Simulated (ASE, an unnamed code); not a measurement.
# A ladder of settings on NaH9C4O7 (P-1) (84 atoms)

One fixed geometry of NaH9C4O7 (P-1) (84 atoms) is solved on a ladder of settings. A setting counts as converged where the r.m.s. difference of forces stays under 1 % of the r.m.s. force.

Program: the unnamed code. Level of theory: Kohn-Sham DFT, PBE+D3(BJ), PAW (set soft_2), plane waves. Results are calculated unless marked as measured.

Most raw output is cut from this account.

### Step 1. The starting structure

The cell holds 84 atoms: 4 Na, 36 H, 16 C and 28 O. Cell: a = 11.912 Å, b = 6.392 Å, c = 11.230 Å, α = 104.2°, β = 91.5°, γ = 100.2°. It derives from NaH9C4O7 (P-1), repeated 2×1×1. NaH9C4O7, space group P-1, structure from the Crystallography Open Database, 2 x 1 x 1 conventional cells; positions as listed; bonds to H set to neutron lengths (C-H 1.089, N-H 1.015, O-H 0.983, B-H 1.19 Å) where the listed ones are shorter.

### Step 2. Plane-wave single point

The first run fixes the reference, at a cutoff of 420 eV.

The input, input.yaml:

```yaml
crystal:
  lattice:
    - [11.912, 0.0, 0.0]
    - [-1.13193, 6.29098, 0.0]
    - [-0.30376, -2.8479, 10.85864]
  atoms:
    - { symbol: Na, position: [0.12682, 0.03707, 0.42647] }
    - { symbol: Na, position: [0.37318, 0.96293, 0.57353] }
    - { symbol: H, position: [0.295, 0.755, 0.997] }
    - { symbol: H, position: [0.205, 0.245, 0.003] }
    - { symbol: H, position: [0.0359, 0.7937, 0.13392] }
    - { symbol: H, position: [0.4641, 0.2063, 0.86608] }
    - { symbol: H, position: [0.99105, 0.72007, 0.92481] }
    - { symbol: H, position: [0.50895, 0.27993, 0.07519] }
[... 72 atom lines left out ...]
    - { symbol: O, position: [0.6121, 0.3376, 0.33969] }
    - { symbol: O, position: [0.8879, 0.6624, 0.66031] }
    - { symbol: O, position: [0.6757, 0.7532, 0.51489] }
    - { symbol: O, position: [0.8243, 0.2468, 0.48511] }
kpoints:
  mp_grid: { grid: [1, 2, 1] }
hamiltonian:
  xc: pbe
  dispersion: d3bj
scf:
  occupations: { method: gaussian, width: 0.025 }
output:
  forces: true
  stress: true
  populations: intrinsic
  dos:
    method: { smearing: { sigma: 0.15 } }
    de: 0.1
    projected: { site_lists: { C: [C], H: [H], Na: [Na], O: [O] } }
  eigenvalues: true
  write_density: true
  write_potential: true
  volumetric_format: npy
  elf: true
```

Run with:

```
$ dft run input.yaml --threads 4 --pin off --max-ram 8192MiB --backend cpu --events-out ev --progress --plain --runs-dir out
```

Elapsed: 9.1 s, on 4 threads of Intel Xeon Platinum 8488C (Sapphire Rapids), shared host; peak memory 2 GiB; 34 s of CPU time.

Numbers from this run:

* free energy: -26433.9145 eV
* free energy per atom: -314.6895 eV/atom
* SCF cycles: 10
* pressure: 2.221 GPa
* r.m.s. force component: 0.4718 eV/Å
* longest force: 1.486 eV/Å
* Fermi energy: 1.268 eV
* gap (highest filled to lowest empty level): 3.093 eV

The r.m.s. force component of 0.47 eV/Å and the pressure of 2.2 GPa set the scale for the differences below.

### Step 3. Γ point alone

Γ alone is the cheapest sampling; it is sound only if the cell is large enough.

input.yaml, the sections that differ from step 2:

```yaml
kpoints:
  mp_grid: { grid: [1, 1, 1] }
output:
  forces: true
  stress: true
  populations: true
  dos:
    method: { smearing: { sigma: 0.1 } }
    de: 0.1
    projected: { site_lists: { C: [C], H: [H], Na: [Na], O: [O] } }
  eigenvalues: true
# crystal, hamiltonian, scf: as in step 2
```

The job ended after 4.6 s (4 threads; peak memory 0.98 GiB).

Forces differ from the reference by 23 meV/Å r.m.s., 4.9 % of their size, over a tolerance of 1 %; the energy by +2.6 meV/atom and the pressure by +0.046 GPa. The setting is coarser than the default on purpose.

### Step 4. Own harder PAW set (930 eV)

Another set of potentials is tried, to see how much of the result hangs on them. Both sets freeze the same number of core electrons. Besides, the cutoff goes from 420 to 930 eV.

This step: Kohn-Sham DFT, PBE+D3(BJ), PAW (dft set), plane waves (unnamed code).

input.yaml, the sections that differ from step 3:

```yaml
kpoints:
  mp_grid: { grid: [1, 2, 1] }
hamiltonian:
  xc: pbe
  dispersion: d3bj
  pseudopotentials: { kind: paw, source: dft }
output:
  forces: true
  stress: true
  populations: true
  dos:
    method: { smearing: { sigma: 0.15 } }
    de: 0.1
    projected: { site_lists: { C: [C], H: [H], Na: [Na], O: [O] } }
  eigenvalues: true
# crystal, scf: as in step 3
```

The job ended after 32 s (4 threads; peak memory 6.3 GiB; 2 min of CPU time).

Keys that differ from the reference: hamiltonian.pseudopotentials.kind = "paw" and hamiltonian.pseudopotentials.source = "dft".

Forces differ from the reference by 8.9 meV/Å r.m.s., 1.9 % of their size; the pressure by -0.029 GPa. It took 32 s and 12 cycles; the reference's time can't be set against it, since the two runs asked for unlike analyses.

### Step 5. Cutoff 300 eV

A lower cutoff means fewer plane waves; the question is what that does to the forces. It goes from 420 to 300 eV.

This step: Kohn-Sham DFT, PBE+D3(BJ), PAW (set soft_2), plane waves (unnamed code).

input.yaml, the sections that differ from step 4:

```yaml
hamiltonian:
  xc: pbe
  dispersion: d3bj
output:
  forces: true
  stress: true
  populations: true
  dos:
    method: { smearing: { sigma: 0.08 } }
    de: 0.1
    projected: { site_lists: { C: [C], H: [H], Na: [Na], O: [O] } }
  eigenvalues: true
basis:
  ecutwfc: "300 eV"
# crystal, kpoints, scf: as in step 4
```

It took 5.8 s on 4 threads; peak memory 1.4 GiB.

The program notes that the cutoff lies under the one recommended for these potentials.

Forces differ from the reference by 83 meV/Å r.m.s., 18 % of their size, far over a tolerance of 1 %; the energy by +200 meV/atom, the pressure by +0.54 GPa and the gap by +0.0057 eV. The setting is coarser than the default on purpose.

### Step 6. Functional HSE06+D3(BJ)

HSE06 mixes in a quarter of exact exchange at short range, which counters self-interaction, at a higher cost. Besides, the parameters of the dispersion term change with the functional.

This step: Kohn-Sham DFT, HSE06+D3(BJ), PAW (set soft_2), plane waves (unnamed code).

input.yaml, the sections that differ from step 5:

```yaml
hamiltonian:
  xc: hse06
  dispersion: d3bj
output:
  forces: true
  stress: true
  populations: intrinsic
  dos:
    method: { smearing: { sigma: 0.15 } }
    de: 0.1
    projected: { site_lists: { C: [C], H: [H], Na: [Na], O: [O] } }
  eigenvalues: true
# crystal, kpoints, scf: as in step 5
# basis: removed
```

Run time: 3.7 min. Hardware: 4 threads; peak memory 4.5 GiB; 14 min of CPU time.

The program notes that the exchange threshold is loose for the stress and the SCF threshold is loose for the stress.

Forces differ from the reference by 395 meV/Å r.m.s., 84 % of their size; the pressure by -3.4 GPa and the gap by +1.7 eV. It took 3.7 min and 21 cycles; the reference's time can't be set against it, since the two runs asked for unlike analyses.

The run gave:

```yaml
free_energy: -26428.8295 eV
free_energy_per_atom: -314.6289 eV/atom
scf_cycles: 21
pressure: -1.196 GPa
r_m_s_force_component: 0.315 eV/Å
longest_force: 0.9478 eV/Å
fermi_energy: 0.8298 eV
spacing_of_highest_filled_and_lowest_empty_level: 4.754 eV
```

Length of the force by element and coordination:

```tsv
element	coordination	atoms	mean length of the force (eV/Å)	spread	least	most
C	all	16	0.541	0.0859	0.406	0.622
H	all	36	0.538	0.225	0.205	0.948
Na	all	4	0.118	0	0.118	0.118
O	all	28	0.475	0.239	0.228	0.876
O	1	8	0.381	8.0e-4	0.38	0.382
O	2	8	0.552	0.324	0.228	0.876
O	3	4	0.362	0	0.362	0.362
O	4	8	0.547	0.261	0.286	0.808
```

Intrinsic-atomic-orbital charges by element and coordination:

```tsv
element	coordination	atoms	mean charge (e)	spread	least	most
C	all	16	0.178	0.386	-0.218	0.568
H	all	36	0.347	0.076	0.198	0.392
Na	all	4	0.785	0	0.785	0.785
O	all	28	-0.660	0.139	-0.831	-0.515
O	1	8	-0.562	0.0054	-0.567	-0.557
O	2	8	-0.519	0.0042	-0.523	-0.515
O	3	4	-0.807	0	-0.807	-0.807
O	4	8	-0.824	0.0072	-0.831	-0.817
```

Density of states as counts of states in windows of 1 eV (from the Fermi level), total and the larger projections:

```tsv
from (eV)	to (eV)	total	O p	C p	H s	O s
-14	-13	7.9	0.7	3.4	0.5	0.7
-13	-12	2.2	1.1	0.3	0.3	0.2
-12	-11	5.9	3.2	0.7	0.9	0.5
-11	-10	8.0	2.1	4.2	0.5	0.4
-10	-9	12.2	7.2	1.3	2.5	0.7
-9	-8	28.4	16.3	4.2	5.2	1.8
-8	-7	18.2	10.5	5.5	0.7	1.2
-7	-6	21.4	10.2	7.5	2.4	0.6
-6	-5	24.2	17.9	2.1	1.6	1.9
-5	-4	8.5	6.9	0.5	0.3	0.6
-4	-3	33.4	30.0	2.6	0.1	0.1
-3	-2	37.9	30.3	6.2	0.6	0.1
-2	2	0.0	0.0	0.0	0.0	0.0
2	3	6.7	1.7	4.8	0.0	0.0
3	4	1.3	0.3	0.9	0.0	0.0
4	5	0.1	0.0	0.0	0.0	0.0
```

Between -26 and -14 eV lie 88 more states.

The levels nearest the highest filled one (over half full), pooled over k-points and spins:

```tsv
level less the highest filled one (eV)	occupation
-0.0845	2
-0.0775	2
-0.0713	2
-0.0699	2
-0.0055	2
0	2
4.75	0
4.98	0
5.08	0
5.10	0
5.13	0
5.23	0
```

### Step 7. Functional RPBE+D3(BJ)

This functional strengthens the gradient correction of exchange, which tends to weaken binding against PBE. Besides, the parameters of the dispersion term change with the functional.

This step: Kohn-Sham DFT, RPBE+D3(BJ), PAW (set soft_2), plane waves (unnamed code).

input.yaml: that of step 6 with these lines changed.

```diff
@@ -10,3 +10,3 @@
 hamiltonian:
-  xc: hse06
+  xc: rpbe
   dispersion: d3bj
```

Wall time 8.3 s (4 threads); peak memory 2 GiB.

Forces differ from the reference by 82 meV/Å r.m.s., 17 % of their size; the pressure by +0.026 GPa and the gap by +0.034 eV.

### Step 8. Cutoff 500 eV

The basis is enlarged, to see how much basis error the reference still holds. It goes from 420 to 500 eV.

This step: Kohn-Sham DFT, PBE+D3(BJ), PAW (set soft_2), plane waves (unnamed code).

input.yaml: that of step 7 with these lines changed.

```diff
@@ -10,3 +10,3 @@
 hamiltonian:
-  xc: rpbe
+  xc: pbe
   dispersion: d3bj
@@ -17,3 +17,3 @@
   stress: true
-  populations: intrinsic
+  populations: true
   dos:
@@ -23 +23,3 @@
   eigenvalues: true
+basis:
+  ecutwfc: "500 eV"
```

It took 11 s on 4 threads; peak memory 2.5 GiB; 40 s of CPU time.

Forces differ from the reference by 5.1 meV/Å r.m.s., 1.1 % of their size, over a tolerance of 1 %; the energy by -3.7 meV/atom and the pressure by -0.022 GPa. This is the tighter run, so the reference isn't converged in this setting (nor is this run shown to be).

### Step 9. Other settings

Changed here: scf.occupations.method = "tetrahedron" and scf.occupations.width removed.

input.yaml, the sections that differ from step 8:

```yaml
scf:
  occupations: { method: tetrahedron }
output:
  forces: true
  stress: true
  populations: intrinsic
  dos:
    method: { smearing: { sigma: 0.15 } }
    de: 0.1
    projected: { site_lists: { C: [C], H: [H], Na: [Na], O: [O] } }
  eigenvalues: true
# crystal, kpoints, hamiltonian: as in step 8
# basis: removed
```

Wall time 6.7 s (4 threads); peak memory 2 GiB; 25 s of CPU time.

The program notes that the band table was not solved further than the SCF left it. Further notices: product built on unsolved table; tetrahedron derivatives may miss energy slope.

Forces differ from the reference by 0.005 meV/Å r.m.s., 0.001 % of their size, well within a tolerance of 1 %.

### Step 10. What each setting buys

Each row is set against the plane-wave reference (Kohn-Sham DFT, PBE+D3(BJ), PAW (set soft_2), plane waves; r.m.s. force component 0.472 eV/Å). Energies are set beside the reference only for runs with its functional, potentials and electron count. The program adds a Pulay correction for the finite basis to its stress, so pressure follows the cutoff otherwise than in a code without one. Times are for 4 threads of Intel Xeon Platinum 8488C (Sapphire Rapids), shared host. The reference's time includes ELF and grids, which some other runs skip.

```tsv
run	Δ force, r.m.s. (meV/Å)	share of r.m.s. force (%)	Δ energy (meV/atom)	Δ pressure (GPa)	Δ gap (eV)	cycles	time	host memory (GiB)
reference	-	-	-	-	-	10	9.1 s	2.0
Γ point alone	23.3	4.94	2.59	0.0461	-8.0e-4	10	4.6 s	0.98
own harder PAW set (930 eV)	8.91	1.89	-	-0.0286	0.0033	12	32 s	6.3
cutoff 300 eV	83.5	17.7	200	0.543	0.0057	11	5.8 s	1.4
functional HSE06+D3(BJ)	395	83.6	-	-3.42	1.66	21	3.7 min	4.5
functional RPBE+D3(BJ)	82.3	17.4	-	0.0265	0.0339	10	8.3 s	2.0
cutoff 500 eV	5.08	1.08	-3.66	-0.0224	6.0e-4	10	11 s	2.5
scf.occupations.method = "tetrahedron" and scf.occupations.width removed	0.005	0.001	0	0	0	10	6.7 s	2.0
```

### Step 11. What the reference run shows

The comparisons rest on this run, so its electronic structure is set out here.

Neighbours are counted within 1.21 Å (H-O), 1.34 Å (H-C), 1.73 Å (O-C), 2.88 Å (O-Na), 1.85 Å (C-C).

Length of the force by element and coordination:

```tsv
element	coordination	atoms	mean length of the force (eV/Å)	spread	least	most
C	all	16	0.996	0.154	0.777	1.21
H	all	36	0.395	0.313	0.102	1.18
Na	all	4	0.109	0	0.109	0.109
O	all	28	0.928	0.482	0.290	1.49
O	1	8	1.13	0.353	0.781	1.49
O	2	8	1.44	0.0087	1.44	1.45
O	3	4	0.399	0	0.399	0.399
O	4	8	0.472	0.182	0.290	0.654
```

Intrinsic-atomic-orbital charges by element and coordination:

```tsv
element	coordination	atoms	mean charge (e)	spread	least	most
C	all	16	0.156	0.363	-0.216	0.524
H	all	36	0.338	0.073	0.195	0.384
Na	all	4	0.766	0	0.766	0.766
O	all	28	-0.633	0.149	-0.819	-0.483
O	1	8	-0.521	0.0061	-0.527	-0.515
O	2	8	-0.488	0.0048	-0.493	-0.483
O	3	4	-0.789	0	-0.789	-0.789
O	4	8	-0.811	0.0077	-0.819	-0.803
```

Density of states as counts of states in windows of 1 eV (from the Fermi level), total and the larger projections:

```tsv
from (eV)	to (eV)	total	O p	C p	H s	O s	C s
-18	-16	0.0	0.0	0.0	0.0	0.0	0.0
-16	-15	6.0	0.1	1.4	0.6	0.2	3.7
-15	-14	2.0	0.0	0.5	0.2	0.1	1.3
-14	-12	0.0	0.0	0.0	0.0	0.0	0.0
-12	-11	8.0	0.6	3.4	0.6	0.7	2.6
-11	-10	8.0	4.4	0.9	1.3	0.6	0.7
-10	-9	7.2	1.8	4.0	0.5	0.4	0.5
-9	-8	9.6	5.4	1.4	2.0	0.5	0.2
-8	-7	28.0	16.1	3.8	5.5	1.7	0.4
-7	-6	20.6	11.4	6.3	0.9	1.6	0.1
-6	-5	22.3	10.2	8.0	2.6	0.8	0.5
-5	-4	23.2	17.2	1.8	1.5	2.0	0.1
-4	-3	12.8	10.2	1.2	0.4	0.7	0.0
-3	-2	37.8	31.4	5.5	0.2	0.1	0.1
-2	-1	30.4	26.9	2.2	0.5	0.1	0.3
-1	1	0.0	0.0	0.0	0.0	0.0	0.0
1	2	5.3	1.5	3.7	0.0	0.0	0.0
2	3	2.7	0.8	1.8	0.0	0.0	0.0
3	4	0.0	0.0	0.0	0.0	0.0	0.0
4	5	8.9	2.5	4.7	0.5	0.3	0.0
```

Between -26 and -18 eV lie 80 more states.

The levels nearest the highest filled one (over half full), pooled over k-points and spins:

```tsv
level less the highest filled one (eV)	occupation
-0.0181	2
-0.0175	2
-0.0167	2
-0.0145	2
-0.007	2
0	2
3.09	0
3.28	0
3.37	0
3.41	0
3.42	0
3.52	0
```

Valence density in the bc plane at fractional x = 0.112, with atoms of Na and H and C and O within 0.2 Å of it. It is the smooth field of the valence electrons, not physical close to the nuclei.

Ten steps, logarithmic in the rise over the least value, from '_' (0 e/Å³) to '@' (14 e/Å³), each cell a mean:
```
______....__________..--==++++--::__
____..::::..________..--++++==--..__
__..::::::..________::==++++--::____
____......________..--==++==::..____
__________________::==++**++::..____
________________..--**####++::..____
__..::--::........--**####==::______
__--++++==--::....::==++==::________
..--++**++--::..____........________
..::==++==::..________..::::....____
__..::::..____________..------..____
......______________..::--==--::..__
####==..____________..::----::....--
@@@@**......::::::..........____::##
%%##--..--++****==....__________::**
::....::++##%%##==..______________..
______::++####++--..________________
______..--====::..__________________
________......______________....____
__________________________..::::..__
________________________..--====::..
______________________..--++++++--..
______________________::==++++++--..
____________________..::==++++==::..
```
Columns run along b (6.4 Å), rows up along c (11.2 Å). Atoms in or near the plane, at fractional coordinates: Na at (0.04, 0.43), H at (0.14, 0.68), C at (0.78, 0.08), O at (0.64, 0.74), O at (0.34, 0.34).

ELF in the bc plane at fractional x = 0.112, with atoms of Na and H and C and O within 0.2 Å of it. It is the smooth field of the valence electrons, not physical close to the nuclei.

Values, 13 rows by 16 columns, each cell a mean:
```
0.03 0.20 0.39 0.44 0.38 0.21 0.03 0.01 0.17 0.51 0.71 0.67 0.61 0.68 0.55 0.20
0.15 0.59 0.75 0.74 0.58 0.25 0.02 0.03 0.23 0.56 0.73 0.77 0.72 0.46 0.14 0.02
0.03 0.11 0.15 0.12 0.06 0.02 0.01 0.12 0.44 0.67 0.67 0.69 0.61 0.33 0.07 0.01
0.08 0.41 0.65 0.60 0.33 0.27 0.13 0.19 0.71 0.78 0.62 0.76 0.65 0.29 0.03 0.01
0.26 0.75 0.87 0.79 0.69 0.65 0.32 0.07 0.33 0.46 0.39 0.31 0.23 0.10 0.02 0.01
0.12 0.45 0.67 0.71 0.54 0.24 0.05 0.01 0.02 0.11 0.44 0.73 0.71 0.52 0.22 0.02
0.32 0.33 0.21 0.04 0.03 0.08 0.10 0.04 0.08 0.38 0.59 0.72 0.79 0.67 0.20 0.15
0.46 0.53 0.32 0.15 0.58 0.76 0.76 0.58 0.20 0.24 0.33 0.29 0.25 0.07 0.16 0.59
0.21 0.10 0.27 0.78 0.83 0.52 0.70 0.75 0.44 0.08 0.01 0.01 0.04 0.05 0.05 0.16
0.01 0.03 0.26 0.48 0.61 0.61 0.46 0.25 0.09 0.01 0.02 0.09 0.20 0.23 0.15 0.05
0.03 0.01 0.02 0.04 0.06 0.05 0.03 0.01 0.00 0.01 0.05 0.11 0.18 0.23 0.21 0.12
0.16 0.01 0.01 0.02 0.02 0.01 0.01 0.00 0.02 0.18 0.42 0.53 0.40 0.45 0.61 0.49
0.15 0.01 0.01 0.02 0.02 0.01 0.01 0.01 0.15 0.54 0.75 0.76 0.66 0.76 0.81 0.63
```
Columns run along b (6.4 Å), rows up along c (11.2 Å). Atoms in or near the plane, at fractional coordinates: Na at (0.04, 0.43), H at (0.14, 0.68), C at (0.78, 0.08), O at (0.64, 0.74), O at (0.34, 0.34).

Mean intrinsic-atomic-orbital charges: C +0.16, H +0.34, Na +0.77, O -0.63 e. The largest share in the top eV of filled states is O p (87 % of the projected weight), and in the lowest eV of empty states C p (70 % of the projected weight).

(Continued in part 2 of 2.)

[Logs are printed without paths, hosts, clocks, repeated set-up lines and the standing remarks that a program may print on its own settings, such as how far it seeks lower states.]

[Hosts, paths, dates, database ids (printed as entryN), source tags and the programs' standing remarks are cut or masked in the printed files.]
